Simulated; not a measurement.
In doubt: masses and optical values from hybrid runs of this build are listed as unsure, which bears on the screening that GW takes from such a start.

Rows from a G0W0 calculation on BaZrO3 (Pm-3m) (G0W0 on HSE06, plane waves, PAW; 4×4×4 mesh, 472 empty bands, screening to 200 eV), in eV. Spin-orbit coupling is left out.

```tsv
row	Σx	Σc	Vxc	Z
A	-26.38	3.90	-22.33	0.78
B	-25.53	3.88	-21.51	0.78
C	-7.38	-4.20	-12.01	0.85
D	-9.18	-4.60	-14.25	0.84
```

Question: Which rows are filled states and which are empty ones, and how can one tell?

Filled: A and B. Empty: C and D. The sign of Σc tells: for a filled state bare exchange, which holds its interaction with itself, lies below Vxc (Σx − Vxc is -4.0 eV or lower here) and screening gives part back as a positive Σc. For an empty state Σx lies above Vxc (+4.6 eV or more) and the Coulomb hole leaves Σc negative.

Wall times in the study that this comes from, which may hold more runs than are used here (BaZrO3, 5 atoms), all on 1 × NVIDIA H100 80GB HBM3 (shared by up to 3 runs) with 3 threads of AMD EPYC 7R13 (Zen 3), shared host:

| run | level | k-mesh | cutoff | empty bands | screening cutoff | frequencies | runs | wall time |
| --- | --- | --- | --- | --- | --- | --- | --- | --- |
| SCF and bands | PBE | 6×6×6 | 420 eV | – | – | – | 1 | 5.4 s |
| G0W0 | PBE | 4×4×4 | 420 eV | 472 | 200 eV | contour deformation | 1 | 14 s |
| SCF and bands | HSE06 | 4×4×4 | 420 eV | – | – | – | 1 | 19 s |
| SCF and bands | r2SCAN | 6×6×6 | 500 eV | – | – | – | 1 | 3.7 s |
| SCF and bands | PBE, spin-orbit | 6×6×6 | 420 eV | – | – | – | 1 | 3.3 s |
| G0W0 | PBE | 4×4×4 | 420 eV | 167 | 100 eV | contour deformation | 2 | 3.4 to 5.4 s each |
| G0W0 | HSE06 | 4×4×4 | 420 eV | 472 | 200 eV | contour deformation | 1 | 27 s |
| dielectric response | PBE | 6×6×6 | 420 eV | – | – | – | 1 | 8.8 s |
| G0W0 | PBE | 4×4×4 | 420 eV | 472 | 200 eV | plasmon pole | 1 | 12 s |
| SCF and bands | PBE0 | 4×4×4 | 420 eV | – | – | – | 1 | 17 s |
| SCF and bands | LDA | 6×6×6 | 420 eV | – | – | – | 1 | 2.5 s |
| G0W0 | PBE0 | 4×4×4 | 420 eV | 472 | 200 eV | contour deformation | 1 | 38 s |
| SCF and bands | dielectric-dependent PBE0 | 4×4×4 | 420 eV | – | – | – | 1 | 30 s |

[Paths, hosts, dates, memory and timing lines, banners, echoed tables and standing remarks are left out of the program output.]

[Logs are printed without paths, hosts, clocks, repeated set-up lines and the standing remarks that a program may print on its own settings, such as how far it seeks lower states.]

[Runs of the session that timed out or met a known fault of the program may be left out.]

[Cells called generated may have been cut or substituted from an entry of the Crystallography Open Database or the Materials Project.]

[Hosts, paths, dates, database ids (printed as entryN), source tags and the programs' standing remarks are cut or masked in the printed files.]
